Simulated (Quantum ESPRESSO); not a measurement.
## GaP under biaxial strain, [001] free

How do the gap, the valleys and the masses of GaP change in a film strained to its substrate, grown along [001]? The cell was relaxed beforehand at this level; its volume lies 1.1 % under that of the starting entry.

Method: DFT PBEsol, scalar-relativistic, plane waves, GBRV ultrasoft pseudopotentials, in Quantum ESPRESSO 7.5.

## 1. The starting structure

Symmetry: F-43m, No. 216, cubic system. The conventional cell has a = 5.430 Å, b = 5.430 Å, c = 5.430 Å, α = 90.00°, β = 90.00°, γ = 90.00°. Ga has 4 P at 2.35 Å nearest. Nearest to P lie 4 Ga at 2.35 Å. Farther neighbours are not listed.

## 2. Ground state

The ground state of the cell from which the strained cells are made.

The input, scf.in:

```
 &control
    calculation='scf',
    prefix='x',
    outdir='./tmp',
    pseudo_dir='./pseudo',
    tprnfor=.true.,
    tstress=.true.,
 /
 &system
    ibrav=0,
    nat=2,
    ntyp=2,
    ecutwfc=45.0,
    ecutrho=270.0,
    occupations='fixed',
    nbnd=14,
 /
 &electrons
    conv_thr=1.0d-12,
    mixing_beta=0.7,
    electron_maxstep=100,
 /
ATOMIC_SPECIES
 Ga     69.7230  Ga.upf
 P      30.9738  P.upf
CELL_PARAMETERS angstrom
     0.000000000    2.714873560    2.714873560
     2.714873560    0.000000000    2.714873560
     2.714873560    2.714873560    0.000000000
ATOMIC_POSITIONS crystal
 Ga     0.000000000   0.000000000   0.000000000
 P      0.750000000   0.750000000   0.750000000
K_POINTS automatic
 8 8 8 0 0 0
```

Command:

```bash
OMP_NUM_THREADS=1 mpirun -n 3 pw.x -nk 3 -in scf.in > scf.out
```

Log:

```text
Program PWSCF v.7.5

     This program is part of the open-source Quantum ESPRESSO suite
     for quantum simulation of materials; please cite
         "P. Giannozzi et al., J. Phys.:Condens. Matter 21 395502 (2009);
         "P. Giannozzi et al., J. Phys.:Condens. Matter 29 465901 (2017);
         "P. Giannozzi et al., J. Chem. Phys. 152 154105 (2020);
     in publications or presentations arising from this work. More details at

     Message from routine setup:
[...]
Total force =     0.000000     Total SCF correction =     0.000000

     Computing stress (Cartesian axis) and pressure

          total   stress  (Ry/bohr**3)                   (kbar)     P=       -0.22
[...]
0.00000000  -0.00000151   0.00000000            0.00       -0.22        0.00
   0.00000000   0.00000000  -0.00000151            0.00        0.00       -0.22

     Writing all to output data dir ./tmp/x.save/ :
     XML data file, charge density, pseudopotentials, collected wavefunctions

   JOB DONE.
[key lines of the parts left out:]
!    total energy              =    -430.53102261 Ry
convergence has been achieved in  16 iterations
```

Run time: 11 s. Hardware: 3 MPI ranks of Intel Xeon at 2.80GHz (Skylake/Cascade Lake), shared host; peak memory 0.08 GiB.

This step gave:

| Property | Result |
| --- | --- |
| free energy | -5857.6730 eV |
| energy per atom | -2928.8365 eV |
| volume per atom | 20.01 Å³ |
| pressure | -0.02200 GPa |
| gap on the ground-state mesh | 1.494 eV |

At this level the gap is 1.49 eV on the k-mesh of the self-consistent run, which can miss the band edges.

## 3. Cell, strain +0 %

The unstrained member of the series.

scf.in, as its differences from that of step 2:

```diff
@@ -14,7 +14,8 @@
     ecutrho=270.0,
-    occupations='fixed',
-    nbnd=14,
+    occupations='smearing',
+    smearing='gaussian',
+    degauss=0.001,
  /
  &electrons
-    conv_thr=1.0d-12,
+    conv_thr=1.0d-10,
     mixing_beta=0.7,
@@ -26,4 +27,4 @@
 CELL_PARAMETERS angstrom
-     0.000000000    2.714873560    2.714873560
-     2.714873560    0.000000000    2.714873560
+     0.000000000    2.714873560    2.714475379
+     2.714873560    0.000000000    2.714475379
      2.714873560    2.714873560    0.000000000
```

Log:

```text
[banner, memory and clock lines left out]
Program PWSCF v.7.5

     Message from routine setup:
     using ibrav=0 with symmetry is DISCOURAGED, use correct ibrav instead

     G-vector sticks info

     bravais-lattice index     =            0
     lattice parameter (alat)  =       7.2549  a.u.
     unit-cell volume          =     270.0298 (a.u.)^3
     number of atoms/cell      =            2
     number of atomic types    =            2
[...]
Total force =     0.000000     Total SCF correction =     0.000000

     Computing stress (Cartesian axis) and pressure

          total   stress  (Ry/bohr**3)                   (kbar)     P=       -0.04
  -0.00000051   0.00000000  -0.00000000           -0.07        0.00       -0.00
   0.00000000  -0.00000051   0.00000000            0.00       -0.07        0.00
  -0.00000000  -0.00000000   0.00000025           -0.00       -0.00        0.04

     XML data file, charge density, pseudopotentials, collected wavefunctions
[key lines of the parts left out:]
!    total energy              =    -430.53102242 Ry
the Fermi energy is     8.7225 ev
convergence has been achieved in  12 iterations
```

Elapsed: 16 s, on 3 MPI ranks; peak memory 0.09 GiB.

The pressure is 0.00 GPa.

The run ends at a pressure of 0.00 GPa.

## 4. Band edges, strain +0 %

Central differences along 13 directions give the curvature at each extremum. Two step lengths are used, which the caption names.

The input, bands.in:

```
 &control
  verbosity = 'high'
    calculation='bands',
    prefix='x',
    outdir='./tmp',
    pseudo_dir='./pseudo',
 /
 &system
  nbnd = 20
    ibrav=0,
    nat=2,
    ntyp=2,
    ecutwfc=45.0,
    ecutrho=270.0,
    occupations='smearing',
    smearing='gaussian',
    degauss=0.001,
 /
 &electrons
  diago_full_acc = .true.
  diago_thr_init = 1.0d-9
    conv_thr=1.0d-10,
    mixing_beta=0.7,
    electron_maxstep=100,
 /
ATOMIC_SPECIES
 Ga     69.7230  Ga.upf
 P      30.9738  P.upf
CELL_PARAMETERS angstrom
     0.000000000    2.714873560    2.714475379
     2.714873560    0.000000000    2.714475379
     2.714873560    2.714873560    0.000000000
ATOMIC_POSITIONS crystal
 Ga     0.000000000   0.000000000   0.000000000
 P      0.750000000   0.750000000   0.750000000
K_POINTS crystal
 212
   0.429853202  0.429853202  0.000000000 1
   0.429853202  0.447136624  0.017283422 1
   0.447136624  0.429853202  0.017283422 1
   0.447134089  0.447134089  0.000000000 1
   0.442074427  0.442074427  0.024442450 1
   0.417631977  0.442074427  0.000000000 1
   0.442072634  0.454293859  0.012221225 1
   0.417633770  0.429854995  0.012221225 1
      [... 204 more points cut here ...]
```

Command:

```bash
OMP_NUM_THREADS=1 mpirun -n 3 pw.x -nk 3 -in bands.in > bands.out
```

Log:

```text
[banner, memory and clock lines left out]
Program PWSCF v.7.5

     Atomic positions and unit cell read from directory:
     ./tmp/x.save/

     Message from routine setup:
     using ibrav=0 with symmetry is DISCOURAGED, use correct ibrav instead

     G-vector sticks info

     bravais-lattice index     =            0
     lattice parameter (alat)  =       7.2549  a.u.
     unit-cell volume          =     270.0298 (a.u.)^3
     number of atoms/cell      =            2
     number of atomic types    =            2
     number of electrons       =        24.00
[...]
18.5263  19.8808  21.4098  21.4858

          k =-0.0000 0.0244 0.6079 (  1375 PWs)   bands (ev):

[...]
18.5263  19.8808  21.4098  21.4858

          k = 0.0000 0.0000 0.6324 (  1371 PWs)   bands (ev):

[...]
18.6568  19.9624  21.1746  21.1746

     [... levels at further points cut ...]
          k = 0.0106-0.0106-0.0106 (  1387 PWs)   bands (ev):

   -86.0812 -86.0811 -86.0811  -6.7288  -6.7285  -6.7285  -6.6233  -6.6233
    -4.8187   7.7494   7.7865   7.7871   9.6560  11.6143  11.6164  11.6166
    16.4312  17.4831  17.4857  20.0933

     XML data file, pseudopotentials, collected wavefunctions
```

The job ended after 29 s (3 MPI ranks; peak memory 0.08 GiB; 86 s of CPU time).

Principal masses from central differences at 0.008 and 0.03 1/Å; none where several bands meet, where no mass tensor could be fitted or where the gap at the point is too small for a parabola; 0.04 and 0.08 1/Å away from Γ, extrapolated to zero step, since the plane-wave count jumps with k. Band extrema:

```
      band          point      k1      k2      k3  valleys in the zone  degeneracy  E - E_VBM (eV)  direct gap there (eV)  m1 (m_e)  m2 (m_e)  m3 (m_e)  DOS mass of one valley (m_e)  conductivity mass (m_e)  non-parabolicity (1/eV)
conduction  (0.43,0.43,0)  0.4299  0.4299       0                    2           1           1.445                  4.113     0.224     0.224      1.11                         0.382                    0.305                        -
conduction  (0,0.43,0.43)       0  0.4299  0.4299                    4           1           1.446                  4.113     0.224     0.224      1.11                         0.382                    0.305                        -
conduction      (0,0,0.5)       0       0     0.5                    4           1           1.617                  2.761     0.132     0.132       1.8                         0.316                    0.192                        -
   valence              Γ       0       0       0                    1           3               0                  1.835         -         -         -                             -                        -                        -
```

The gap is 1.445 eV.

## 5. Cell, strain -0.5 %

The strain in the plane is imposed. The free axis is adjusted in a few runs until its stress vanishes, with the ions relaxed where symmetry leaves them free; the last run is shown.

The cell differs from the one that the last finished run ended in (c 3.839 → 3.820 Å, γ 60.0 → 59.7°).

scf.in, as its differences from that of step 3:

```diff
@@ -27,5 +27,5 @@
 CELL_PARAMETERS angstrom
-     0.000000000    2.714873560    2.714475379
-     2.714873560    0.000000000    2.714475379
-     2.714873560    2.714873560    0.000000000
+     0.000000000    2.701299192    2.727031130
+     2.701299192    0.000000000    2.727031130
+     2.701299192    2.701299192    0.000000000
 ATOMIC_POSITIONS crystal
```

Command:

```bash
OMP_NUM_THREADS=1 mpirun -n 3 pw.x -nk 3 -in scf.in > scf.out
```

Log:

```text
[banner, memory and clock lines left out]
Program PWSCF v.7.5

     Message from routine setup:
     using ibrav=0 with symmetry is DISCOURAGED, use correct ibrav instead

     G-vector sticks info

     bravais-lattice index     =            0
     lattice parameter (alat)  =       7.2536  a.u.
     unit-cell volume          =     268.5728 (a.u.)^3
     number of atoms/cell      =            2
     number of atomic types    =            2
[...]
Total force =     0.000000     Total SCF correction =     0.000000

     Computing stress (Cartesian axis) and pressure

          total   stress  (Ry/bohr**3)                   (kbar)     P=        4.81
   0.00004897   0.00000000  -0.00000000            7.20        0.00       -0.00
   0.00000000   0.00004897  -0.00000000            0.00        7.20       -0.00
   0.00000000  -0.00000000   0.00000011            0.00       -0.00        0.02

     XML data file, charge density, pseudopotentials, collected wavefunctions
[key lines of the parts left out:]
!    total energy              =    -430.53091512 Ry
the Fermi energy is     8.8355 ev
convergence has been achieved in  11 iterations
```

The job ended after 11 s (3 MPI ranks; peak memory 0.13 GiB; 33 s of CPU time).

With a free strain of +0.45 %, built into this cell, the stress on the free axis is gone.

## 6. Band edges, strain -0.5 %

The input, bands.in:

```
 &control
  verbosity = 'high'
    calculation='bands',
    prefix='x',
    outdir='./tmp',
    pseudo_dir='./pseudo',
 /
 &system
  nbnd = 20
    ibrav=0,
    nat=2,
    ntyp=2,
    ecutwfc=45.0,
    ecutrho=270.0,
    occupations='smearing',
    smearing='gaussian',
    degauss=0.001,
 /
 &electrons
  diago_full_acc = .true.
  diago_thr_init = 1.0d-9
    conv_thr=1.0d-10,
    mixing_beta=0.7,
    electron_maxstep=100,
 /
ATOMIC_SPECIES
 Ga     69.7230  Ga.upf
 P      30.9738  P.upf
CELL_PARAMETERS angstrom
     0.000000000    2.701299192    2.727031130
     2.701299192    0.000000000    2.727031130
     2.701299192    2.701299192    0.000000000
ATOMIC_POSITIONS crystal
 Ga     0.000000000   0.000000000   0.000000000
 P      0.750000000   0.750000000   0.750000000
K_POINTS crystal
 265
  -0.433242016 -0.433242016  0.000000000 1
  -0.433242016 -0.416045011  0.017197005 1
  -0.416045011 -0.433242016  0.017197005 1
  -0.415881196 -0.415881196  0.000000000 1
  -0.421081897 -0.421081897  0.024320237 1
  -0.445402134 -0.421081897  0.000000000 1
  -0.420966063 -0.408805944  0.012160119 1
  -0.445517969 -0.433357850  0.012160119 1
      [... 257 more points cut here ...]
```

Command:

```bash
OMP_NUM_THREADS=1 mpirun -n 3 pw.x -nk 3 -in bands.in > bands.out
```

Log:

```text
[banner, memory and clock lines left out]
Program PWSCF v.7.5

     Atomic positions and unit cell read from directory:
     ./tmp/x.save/

     Message from routine setup:
     using ibrav=0 with symmetry is DISCOURAGED, use correct ibrav instead

     G-vector sticks info

     bravais-lattice index     =            0
     lattice parameter (alat)  =       7.2536  a.u.
     unit-cell volume          =     268.5728 (a.u.)^3
     number of atoms/cell      =            2
     number of atomic types    =            2
     number of electrons       =        24.00
[...]
18.6383  20.0176  21.4537  21.5225

          k =-0.0000 0.0244-0.6098 (  1371 PWs)   bands (ev):

[...]
18.6383  20.0176  21.4537  21.5225

          k =-0.0000-0.0000-0.5854 (  1371 PWs)   bands (ev):

[...]
18.3208  19.8959  21.8438  21.8438

     [... levels at further points cut ...]
          k = 0.0743 0.0179-0.0282 (  1386 PWs)   bands (ev):

   -86.0161 -86.0159 -86.0138  -6.6704  -6.6648  -6.6627  -6.5592  -6.5578
    -4.7306   7.3102   7.7089   7.7590  10.1682  11.5766  11.8840  11.9047
    16.8106  17.1440  17.5153  20.0557

     XML data file, pseudopotentials, collected wavefunctions
```

It took 30 s on 3 MPI ranks; peak memory 0.13 GiB.

Principal masses from central differences at 0.008 and 0.03 1/Å; none where several bands meet, where no mass tensor could be fitted or where the gap at the point is too small for a parabola; 0.04 and 0.08 1/Å away from Γ, extrapolated to zero step, since the plane-wave count jumps with k; further search points (duplicates, points on the flank of a listed extremum, points without a mass tensor) are left out. Band extrema:

```
      band            point       k1       k2      k3  valleys in the zone  degeneracy  E - E_VBM (eV)  direct gap there (eV)  m1 (m_e)  m2 (m_e)  m3 (m_e)  DOS mass of one valley (m_e)  conductivity mass (m_e)  non-parabolicity (1/eV)
conduction  (-0.43,-0.43,0)  -0.4332  -0.4332       0                    2           1           1.473                   4.14     0.224     0.224       1.2                         0.391                    0.307                        -
conduction    (0,0.43,0.43)        0   0.4308  0.4308                    4           1           1.391                  4.114     0.224     0.225       1.1                         0.381                    0.305                        -
conduction        (0,0.5,0)        0      0.5       0                    4           1           1.613                  2.744      0.13     0.136       1.8                         0.317                    0.192                        -
   valence                Γ        0        0       0                    1           2               0                  1.861         -         -         -                             -                        -                        -
```

The gap is 1.391 eV, -54 meV against the first member of the series.

## 7. Cell, strain +0.5 %

The cell differs from the one that the last finished run ended in (c 3.820 → 3.859 Å, α 60.2 → 59.8°, β 60.2 → 59.8°, γ 59.7 → 60.3°; other edges change by under 0.2 %).

scf.in, as its differences from that of step 5:

```diff
@@ -27,5 +27,5 @@
 CELL_PARAMETERS angstrom
-     0.000000000    2.701299192    2.727031130
-     2.701299192    0.000000000    2.727031130
-     2.701299192    2.701299192    0.000000000
+     0.000000000    2.728447928    2.702715990
+     2.728447928    0.000000000    2.702715990
+     2.728447928    2.728447928    0.000000000
 ATOMIC_POSITIONS crystal
```

Command:

```bash
OMP_NUM_THREADS=1 mpirun -n 3 pw.x -nk 3 -in scf.in > scf.out
```

Log:

```text
[banner, memory and clock lines left out]
Program PWSCF v.7.5

     Message from routine setup:
     using ibrav=0 with symmetry is DISCOURAGED, use correct ibrav instead

     G-vector sticks info

     bravais-lattice index     =            0
     lattice parameter (alat)  =       7.2574  a.u.
     unit-cell volume          =     271.5553 (a.u.)^3
     number of atoms/cell      =            2
     number of atomic types    =            2
[...]
Total force =     0.000000     Total SCF correction =     0.000000

     Computing stress (Cartesian axis) and pressure

          total   stress  (Ry/bohr**3)                   (kbar)     P=       -4.79
  -0.00004821  -0.00000000   0.00000000           -7.09       -0.00        0.00
  -0.00000000  -0.00004821   0.00000000           -0.00       -7.09        0.00
   0.00000000   0.00000000  -0.00000117            0.00        0.00       -0.17

     XML data file, charge density, pseudopotentials, collected wavefunctions
[key lines of the parts left out:]
!    total energy              =    -430.53101171 Ry
the Fermi energy is     8.6078 ev
convergence has been achieved in  11 iterations
```

Run time: 12 s. Hardware: 3 MPI ranks; peak memory 0.13 GiB; 35 s of CPU time.

With a free strain of -0.45 %, built into this cell, the stress on the free axis is gone.

[end of part 1 of 4]

[Launcher and loader lines and one remark on files are left out of these logs.]

[Logs are printed without paths, hosts, clocks, repeated set-up lines and the standing remarks that a program may print on its own settings, such as how far it seeks lower states.]

[Hosts, paths, dates, database ids (printed as entryN), source tags and the programs' standing remarks are cut or masked in the printed files.]
